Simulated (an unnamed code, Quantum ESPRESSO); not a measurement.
# MoS2 (P-6m2): zone-centre phonons, part 2 of 3

Aim: the zone-centre modes of MoS2 (P-6m2).

Quantum ESPRESSO 7.5; DFT PBEsol, scalar-relativistic, plane waves, PseudoDojo stringent norm-conserving pseudopotentials.

So far. Step 2 (A first look): A gap of 1.6 eV opens on this mesh, so the crystal is taken as an insulator; the start stands at -1.1 GPa. Step 4 (Self-consistent run for the response): The cell stands at -0.0027 GPa, close enough for phonons. The relaxed cell has a = 3.141, c = 17.358 Å (conventional setting).

### 5. Linear response at Γ

At q = 0 one unit cell holds all displacements; symmetry groups them into irreducible representations that are solved one by one. The response to a field gives ε∞ and the Born charges, which polar modes need.

Input file ph.in:

```
phonons
&inputph
   prefix = 'x'
   outdir = './tmp'
   fildyn = 'g.dyn'
   tr2_ph = 1.0d-18
   epsil = .true.
/
0.000000000000 0.000000000000 0.000000000000
```

Run with:

```bash
$ OMP_NUM_THREADS=1 mpirun -n 4 ph.x -nk 4 -in ph.in > ph.out
```

The log of the run:

```text
[banners, grids, parts of the stress and lines that vanish by symmetry left out]
[banner, memory and clock lines left out]
Program PHONON v.7.5

     ./tmp/x.save/

     IMPORTANT: XC functional enforced from input :
     Exchange-correlation= PBESOL
                           (   1   4  10   8   0   0   0)
     Any further DFT definition will be discarded
     Please, verify this is what you really want

     G-vector sticks info

     Reading collected, re-writing distributed wavefunctions in ./tmp/

     Number and degeneracy of irreps per q-point
       N         xq(1)         xq(2)         xq(3)   N irreps
       1   0.000000000   0.000000000   0.000000000       6
        1   2   2   1   1   2

     Calculation of q =    0.0000000   0.0000000   0.0000000

     phonons

     bravais-lattice index     =            0
     lattice parameter (alat)  =       5.9357  a.u.
     unit-cell volume          =    1000.8696 (a.u.)^3
     number of atoms/cell      =            3
     number of atomic types    =            2
     kinetic-energy cut-off    =      80.0000  Ry
     charge density cut-off    =     320.0000  Ry
     convergence threshold     =      1.0E-18
     beta                      =       0.7000
     number of iterations used =            4
     Exchange-correlation= PBESOL
                           (   1   4  10   8   0   0   0)

     celldm(1)=    5.93574  celldm(2)=    0.00000  celldm(3)=    0.00000
     celldm(4)=    0.00000  celldm(5)=    0.00000  celldm(6)=    0.00000

     crystal axes: (cart. coord. in units of alat)
               a(1) = (  1.0000  0.0000  0.0000 )
               a(2) = ( -0.5000  0.8660  0.0000 )
               a(3) = (  0.0000  0.0000  5.5261 )

     reciprocal axes: (cart. coord. in units 2 pi/alat)
               b(1) = (  1.0000  0.5774 -0.0000 )
               b(2) = (  0.0000  1.1547  0.0000 )
               b(3) = (  0.0000 -0.0000  0.1810 )

     Atoms inside the unit cell:

     Cartesian axes

     site n.  atom      mass           positions (alat units)
        1  Mo     95.9500   tau(    1) = (    0.00000    0.00000    0.00000  )
        2  S      32.0600   tau(    2) = (   -0.00000    0.57735    0.49620  )
        3  S      32.0600   tau(    3) = (   -0.00000    0.57735    5.02995  )

     Computing dynamical matrix for
                    q = (   0.0000000   0.0000000   0.0000000 )

     13 Sym.Ops. (with q -> -q+G )

     G cutoff =  285.5879  (  96643 G-vectors)     FFT grid: ( 36, 36,192)
     number of k points=    24
                       cart. coord. in units 2pi/alat
        k(    1) = (   0.0000000   0.0000000   0.0000000), wk =   0.0123457
        k(    2) = (   0.0000000   0.0000000  -0.0904789), wk =   0.0123457
        k(    3) = (   0.0000000   0.1283001   0.0000000), wk =   0.0740741
        [... further k-points left out ...]

     PseudoPot. # 1 for Mo read from file:
     ./pseudo/Mo.upf
     Pseudo is Norm-conserving + core correction, Zval = 14.0
     Using radial grid of 1640 points,  6 beta functions with:
                l(1) =   0
                l(2) =   0
                l(3) =   1
                l(4) =   1
                l(5) =   2
                l(6) =   2

     PseudoPot. # 2 for S  read from file:
     ./pseudo/S.upf
     Pseudo is Norm-conserving + core correction, Zval =  6.0
     Using radial grid of 1146 points,  6 beta functions with:
                l(1) =   0
                l(2) =   0
                l(3) =   1
                l(4) =   1
                l(5) =   2
                l(6) =   2

     Mode symmetry, D_3h (-62m) point group:

     Electric field:
     Dielectric constant
     Born effective charges as d Force / d E

     Atomic displacements:
     There are    6 irreducible representations

     Representation     1      1 modes -  To be done

     Representation     2      2 modes -  To be done

     Representation     3      2 modes -  To be done

     Representation     4      1 modes -  To be done

     Representation     5      1 modes -  To be done

     Representation     6      2 modes -  To be done

     Alpha used in Ewald sum =   2.8000

     Electric Fields Calculation

      iter #   1   av.it.:  10.4
      thresh= 1.000E-02 alpha_mix =  0.700 |ddv_scf|^2 =  3.770E-04

      iter #   2   av.it.:  12.9
      thresh= 1.942E-03 alpha_mix =  0.700 |ddv_scf|^2 =  9.128E-03

      iter #   3   av.it.:   6.1
      thresh= 9.554E-03 alpha_mix =  0.700 |ddv_scf|^2 =  7.962E-06

      iter #   4   av.it.:  13.0
      thresh= 2.822E-04 alpha_mix =  0.700 |ddv_scf|^2 =  8.855E-07

      iter #   5   av.it.:  11.9
      thresh= 9.410E-05 alpha_mix =  0.700 |ddv_scf|^2 =  4.026E-10

      iter #   6   av.it.:  16.2
      thresh= 2.006E-06 alpha_mix =  0.700 |ddv_scf|^2 =  2.209E-11

      iter #   7   av.it.:  16.7
      thresh= 4.700E-07 alpha_mix =  0.700 |ddv_scf|^2 =  5.257E-12

      iter #   8   av.it.:  15.0
      thresh= 2.293E-07 alpha_mix =  0.700 |ddv_scf|^2 =  7.751E-15

      iter #   9   av.it.:  16.2
      thresh= 8.804E-09 alpha_mix =  0.700 |ddv_scf|^2 =  2.141E-16

      iter #  10   av.it.:  17.4
      thresh= 1.463E-09 alpha_mix =  0.700 |ddv_scf|^2 =  1.391E-16

      iter #  11   av.it.:  16.2
      thresh= 1.179E-09 alpha_mix =  0.700 |ddv_scf|^2 =  5.621E-17

      iter #  12   av.it.:  15.1
      thresh= 7.497E-10 alpha_mix =  0.700 |ddv_scf|^2 =  1.787E-18

      iter #  13   av.it.:  15.6
      thresh= 1.337E-10 alpha_mix =  0.700 |ddv_scf|^2 =  1.634E-21

     End of electric fields calculation

          Dielectric constant in cartesian axis

          (       5.904839277       0.000000000       0.000000000 )
          (       0.000000000       5.904839279       0.000000000 )
          (      -0.000000000       0.000000000       1.416602023 )

          Effective charges (d Force / dE) in cartesian axis without acoustic sum rule applied (asr)

           atom    1  Mo    Mean Z*:       -0.78998
      Ex  (       -1.12780        0.00000        0.00000 )
      Ey  (        0.00000       -1.12780       -0.00000 )
      Ez  (       -0.00000       -0.00000       -0.11432 )
           atom    2  S     Mean Z*:        0.39360
      Ex  (        0.56199        0.00000        0.00000 )
      Ey  (        0.00000        0.56199        0.00000 )
      Ez  (       -0.00000        0.00000        0.05681 )
           atom    3  S     Mean Z*:        0.39360
      Ex  (        0.56199        0.00000        0.00000 )
      Ey  (        0.00000        0.56199       -0.00000 )
      Ez  (        0.00000       -0.00000        0.05681 )

          Effective charges Sum: Mean:       -0.00278
             -0.00382        0.00000       -0.00000
              0.00000       -0.00382       -0.00000
              0.00000        0.00000       -0.00070

          Effective charges (d Force / dE) in cartesian axis with asr applied:
           atom    1  Mo    Mean Z*:       -0.78905
      E*x (       -1.12653        0.00000       -0.00000 )
      E*y (        0.00000       -1.12653       -0.00000 )
      E*z (        0.00000       -0.00000       -0.11409 )
           atom    2  S     Mean Z*:        0.39453
      E*x (        0.56327       -0.00000       -0.00000 )
      E*y (       -0.00000        0.56327        0.00000 )
      E*z (       -0.00000        0.00000        0.05704 )
           atom    3  S     Mean Z*:        0.39453
      E*x (        0.56327       -0.00000        0.00000 )
      E*y (       -0.00000        0.56327       -0.00000 )
      E*z (        0.00000       -0.00000        0.05704 )

     Representation #   1 mode #   1

     Self-consistent Calculation

      iter #   1   av.it.:   9.2
      thresh= 1.000E-02 alpha_mix =  0.700 |ddv_scf|^2 =  2.991E-05

[...]
End of self-consistent calculation

     Convergence has been achieved

     Representation #   2 modes #   2   3

     Self-consistent Calculation

[...]
End of self-consistent calculation

     Convergence has been achieved

     Representation #   3 modes #   4   5

     Self-consistent Calculation

[...]
End of self-consistent calculation

     Convergence has been achieved

     Representation #   4 mode #   6

     Self-consistent Calculation

[...]
End of self-consistent calculation

     Convergence has been achieved

     Representation #   5 mode #   7

     Self-consistent Calculation

[...]
End of self-consistent calculation

     Convergence has been achieved

     Representation #   6 modes #   8   9

     Self-consistent Calculation

      iter #   1   av.it.:   8.2
      thresh= 1.000E-02 alpha_mix =  0.700 |ddv_scf|^2 =  8.791E-09

      iter #   2   av.it.:  16.8
      thresh= 9.376E-06 alpha_mix =  0.700 |ddv_scf|^2 =  5.247E-10

      iter #   3   av.it.:  17.2
      thresh= 2.291E-06 alpha_mix =  0.700 |ddv_scf|^2 =  1.575E-11

      iter #   4   av.it.:  17.0
      thresh= 3.968E-07 alpha_mix =  0.700 |ddv_scf|^2 =  1.823E-14

      iter #   5   av.it.:  17.8
      thresh= 1.350E-08 alpha_mix =  0.700 |ddv_scf|^2 =  6.078E-16

      iter #   6   av.it.:  17.5
      thresh= 2.465E-09 alpha_mix =  0.700 |ddv_scf|^2 =  6.643E-18

      iter #   7   av.it.:  17.2
      thresh= 2.577E-10 alpha_mix =  0.700 |ddv_scf|^2 =  1.840E-19

     End of self-consistent calculation

     Convergence has been achieved

     Number of q in the star =    1
     List of q in the star:
          1   0.000000000   0.000000000   0.000000000

          Dielectric constant in cartesian axis

          (       5.904839277       0.000000000       0.000000000 )
          (       0.000000000       5.904839279       0.000000000 )
          (      -0.000000000       0.000000000       1.416602023 )

          Effective charges (d Force / dE) in cartesian axis without acoustic sum rule applied (asr)

           atom    1  Mo    Mean Z*:       -0.78998
      Ex  (       -1.12780        0.00000        0.00000 )
      Ey  (        0.00000       -1.12780       -0.00000 )
      Ez  (       -0.00000       -0.00000       -0.11432 )
           atom    2  S     Mean Z*:        0.39360
      Ex  (        0.56199        0.00000        0.00000 )
      Ey  (        0.00000        0.56199        0.00000 )
      Ez  (       -0.00000        0.00000        0.05681 )
           atom    3  S     Mean Z*:        0.39360
      Ex  (        0.56199        0.00000        0.00000 )
      Ey  (        0.00000        0.56199       -0.00000 )
      Ez  (        0.00000       -0.00000        0.05681 )

          Effective charges Sum: Mean:       -0.00278
             -0.00382        0.00000       -0.00000
              0.00000       -0.00382       -0.00000
              0.00000        0.00000       -0.00070

          Effective charges (d Force / dE) in cartesian axis with asr applied:
           atom    1  Mo    Mean Z*:       -0.78905
      E*x (       -1.12653        0.00000       -0.00000 )
      E*y (        0.00000       -1.12653       -0.00000 )
      E*z (        0.00000       -0.00000       -0.11409 )
           atom    2  S     Mean Z*:        0.39453
      E*x (        0.56327       -0.00000       -0.00000 )
      E*y (       -0.00000        0.56327        0.00000 )
      E*z (       -0.00000        0.00000        0.05704 )
           atom    3  S     Mean Z*:        0.39453
      E*x (        0.56327       -0.00000        0.00000 )
      E*y (       -0.00000        0.56327       -0.00000 )
      E*z (        0.00000       -0.00000        0.05704 )

     Diagonalizing the dynamical matrix

     q = (    0.000000000   0.000000000   0.000000000 )

 **************************************************************************
     freq (    1) =      -0.200701 [THz] =      -6.694679 [cm-1]
     freq (    2) =      -0.200655 [THz] =      -6.693138 [cm-1]
     freq (    3) =      -0.200655 [THz] =      -6.693138 [cm-1]
     freq (    4) =       8.568738 [THz] =     285.822348 [cm-1]
     freq (    5) =       8.568738 [THz] =     285.822348 [cm-1]
     freq (    6) =      11.593856 [THz] =     386.729401 [cm-1]
     freq (    7) =      11.593856 [THz] =     386.729401 [cm-1]
     freq (    8) =      12.191289 [THz] =     406.657637 [cm-1]
     freq (    9) =      14.157608 [THz] =     472.246981 [cm-1]
 **************************************************************************

     Mode symmetry, D_3h (-62m) point group:

     freq (   1-   2) =         -6.7  [cm-1]   --> E'              I+R
     freq (   3-   3) =         -6.7  [cm-1]   --> A''2            I
     freq (   4-   5) =        285.8  [cm-1]   --> E''             R
     freq (   6-   7) =        386.7  [cm-1]   --> E'              I+R
     freq (   8-   8) =        406.7  [cm-1]   --> A'_1            R
     freq (   9-   9) =        472.2  [cm-1]   --> A''2            I
```

Hardware: 4 MPI ranks of Intel Xeon 6975P-C (Granite Rapids), shared host.

Numbers from this step:

| Item | Value |
| --- | --- |
| miss of the charge sum rule | 0.003820 e |
| largest acoustic frequency at the zone centre before the sum rule | -6.69 cm⁻¹ |
| highest optical zone-centre mode (no LO-TO term) | 472.2 cm⁻¹ |
| lowest optical zone-centre mode | 285.8 cm⁻¹ |
| mean high-frequency dielectric constant | 4.409 |
| largest Born charge in size (third of the trace) | 0.7900 e |

Born charge (rows field, columns displacement), before the sum rule (e), principal values of the symmetric part by kind of site:

```csv
atom,atoms with these values,low,middle,high,mean
Mo1,1,-1.13,-1.13,-0.11,-0.79
S2,2,0.06,0.56,0.56,0.39
```

In full for S2:

```
0.56 0.00 0.00
0.00 0.56 0.00
0.00 0.00 0.06
```

High-frequency dielectric tensor:

```
5.90 0.00 0.00
0.00 5.90 0.00
0.00 0.00 1.42
```

The acoustic modes at Γ come out as far as 6.7 cm⁻¹ from zero, where they should vanish, a small numerical error; the Born charges miss their sum rule by 0.0038 e, which is good.

### 6. Zone-centre analysis

A rigid shift of the crystal must cost nothing, but grids and finite bases break this; the acoustic sum rule is imposed before the matrix is diagonalised again. With Born charges the intensities follow, and the static dielectric tensor.

Input file dynmat.in:

```
&input
   fildyn = 'g.dyn'
   asr = 'crystal'
   fileig = 'dynmat.eig'
   lperm = .true.
/
```

Run with:

```bash
$ dynmat.x -in dynmat.in > dynmat.out
```

The log of the run:

```text
[banner, memory and clock lines left out]
Program DYNMAT v.7.5

     Reading Dynamical Matrix from file g.dyn
     ...Force constants read
     ...epsilon and Z* read
     Acoustic Sum Rule: || Z*(ASR) - Z*(orig)|| =    3.143997E-03
     Acoustic Sum Rule: ||dyn(ASR) - dyn(orig)||=    6.832737E-04
     A direction for q was not specified:TO-LO splitting will be absent

     Polarizability (A^3 units)
     multiply by 0.468109 for Clausius-Mossotti correction
        57.888968    0.000000   -0.000000
         0.000000   57.888968    0.000000
         0.000000    0.000000    4.916912

     IR activities are in (D/A)^2/amu units

# mode   [cm-1]    [THz]      IR
    1     -0.00   -0.0000    0.0000
    2     -0.00   -0.0000    0.0000
    3      0.00    0.0000    0.0000
    4    285.82    8.5687    0.0000
    5    285.82    8.5687    0.0000
    6    386.66   11.5919    0.7618
    7    386.66   11.5919    0.7618
    8    406.66   12.1913    0.0000
    9    472.19   14.1560    0.0078

Electronic dielectric permittivity tensor (relative, adimensional)
         5.904839    0.000000   -0.000000
         0.000000    5.904839    0.000000
         0.000000    0.000000    1.416602

 ... with zone-center polar mode contributions
         5.978111   -0.000000   -0.000000
        -0.000000    5.978111   -0.000000
        -0.000000   -0.000000    1.417106

[end of the log left out, with the tail of the file of modes that dynmat.x writes under the same name]
```

Hardware: 1 thread.

Numbers from this step:

| Item | Value |
| --- | --- |
| mean static dielectric constant | 4.458 |

Unit eigenvectors of the mass-weighted matrix after the sum rule; no LO-TO term. Modes at Γ, with each element's share of the kinetic energy:

```csv
mode,frequency (cm⁻¹),symmetry,Mo %,S %
1,0.0,acoustic,60,40
2,0.0,acoustic,60,40
3,0.0,acoustic,60,40
4,285.8,E'',0,100
5,285.8,E'',0,100
6,386.7,E',40,60
7,386.7,E',40,60
8,406.7,A'1,0,100
9,472.2,A''2,40,60
```

Displacements in mode 4 (285.8 cm⁻¹), the largest set to 1:
```
Mo1  0.00  0.00  0.00
S2   1.00  0.20  0.00
S3  -1.00 -0.20  0.00
```

Displacements in mode 6 (386.7 cm⁻¹), the largest set to 1:
```
Mo1  0.67  0.24  0.00
S2  -1.00 -0.36  0.00
S3  -1.00 -0.36  0.00
```

Degenerate modes summed, no LO-TO term. Infrared lines, with heights relative to the strongest:

```csv
position (cm⁻¹),lines merged,label,"IR intensity, relative"
286,2,E'',0.0
387,2,E',100
407,1,A'1,0.0
472,1,A''2,0.5
```

Static dielectric tensor (ions relaxed, fixed cell):

```
5.98 0.00 0.00
0.00 5.98 0.00
0.00 0.00 1.42
```

The rule moves no optical mode by more than 0.1 cm⁻¹.

### 7. Sum rules set otherwise (asr no)

Without the rule the raw error of the acoustic modes shows.

Input file dynmat.in:

```
&input
   fildyn = 'g.dyn'
   asr = 'no'
   fileig = 'dynmat.eig'
   lperm = .true.
/
```

Run with:

```bash
$ dynmat.x -in dynmat.in > dynmat.out
```

The log of the run:

```text
[banner, memory and clock lines left out]
Program DYNMAT v.7.5

     Reading Dynamical Matrix from file g.dyn
     ...Force constants read
     ...epsilon and Z* read
     A direction for q was not specified:TO-LO splitting will be absent

     Polarizability (A^3 units)
     multiply by 0.468109 for Clausius-Mossotti correction
        57.888968    0.000000   -0.000000
         0.000000   57.888968    0.000000
         0.000000    0.000000    4.916912

     IR activities are in (D/A)^2/amu units

# mode   [cm-1]    [THz]      IR
    1     -6.69   -0.2007    0.0000
    2     -6.69   -0.2007    0.0000
    3     -6.69   -0.2007    0.0000
    4    285.82    8.5687    0.0000
    5    285.82    8.5687    0.0000
    6    386.73   11.5939    0.7604
    7    386.73   11.5939    0.7604
    8    406.66   12.1913    0.0000
    9    472.25   14.1576    0.0078

Electronic dielectric permittivity tensor (relative, adimensional)
         5.904839    0.000000   -0.000000
         0.000000    5.904839    0.000000
         0.000000    0.000000    1.416602

 ... with zone-center polar mode contributions
         5.977953    0.000000    0.000000
         0.000000    5.977953   -0.000000
         0.000000   -0.000000    1.417104

[end of the log left out, with the tail of the file of modes that dynmat.x writes under the same name]
```

Zone-centre frequencies as printed; negative means imaginary. Modes:

```csv
mode,frequency (cm⁻¹)
1,-6.69
2,-6.69
3,-6.69
4,285.8
5,285.8
6,386.7
7,386.7
8,406.7
9,472.2
```

Against the first rule no mode moves by more than 6.7 cm⁻¹.

### 8. Sum rules set otherwise (asr simple)

The rule can be imposed in more than one way; the choices should agree where the raw error is small.

Input file dynmat.in:

```
&input
   fildyn = 'g.dyn'
   asr = 'simple'
   fileig = 'dynmat.eig'
   lperm = .true.
/
```

Run with:

```bash
$ dynmat.x -in dynmat.in > dynmat.out
```

The log of the run:

```text
[banner, memory and clock lines left out]
Program DYNMAT v.7.5

     Reading Dynamical Matrix from file g.dyn
     ...Force constants read
     ...epsilon and Z* read
     A direction for q was not specified:TO-LO splitting will be absent

     Polarizability (A^3 units)
     multiply by 0.468109 for Clausius-Mossotti correction
        57.888968    0.000000   -0.000000
         0.000000   57.888968    0.000000
         0.000000    0.000000    4.916912

     IR activities are in (D/A)^2/amu units

# mode   [cm-1]    [THz]      IR
    1     -0.00   -0.0000    0.0000
    2     -0.00   -0.0000    0.0000
    3     -0.00   -0.0000    0.0000
    4    285.82    8.5688    0.0000
    5    285.82    8.5688    0.0000
    6    386.77   11.5950    0.7618
    7    386.77   11.5950    0.7618
    8    406.66   12.1914    0.0000
    9    472.28   14.1586    0.0078

Electronic dielectric permittivity tensor (relative, adimensional)
         5.904839    0.000000   -0.000000
         0.000000    5.904839    0.000000
         0.000000    0.000000    1.416602

 ... with zone-center polar mode contributions
         5.978070   -0.000000   -0.000000
        -0.000000    5.978070    0.000000
        -0.000000    0.000000    1.417106

[end of the log left out, with the tail of the file of modes that dynmat.x writes under the same name]
```

Numbers from this step:

```
highest optical zone-centre mode (no LO-TO term) : 472.3 cm⁻¹
```

Zone-centre frequencies as printed; negative means imaginary. Modes:

```csv
mode,frequency (cm⁻¹)
1,0
2,0
3,0
4,285.8
5,285.8
6,386.8
7,386.8
8,406.7
9,472.3
```

Against the first rule no mode moves by more than 0.2 cm⁻¹.

(Part 2 of 3 ends here.)

[Host names and launcher messages were left out of these logs when they were recorded.]

[Logs are printed without paths, hosts, clocks, repeated set-up lines and the standing remarks that a program may print on its own settings, such as how far it seeks lower states.]

[Hosts, paths, dates, database ids (printed as entryN), source tags and the programs' standing remarks are cut or masked in the printed files.]
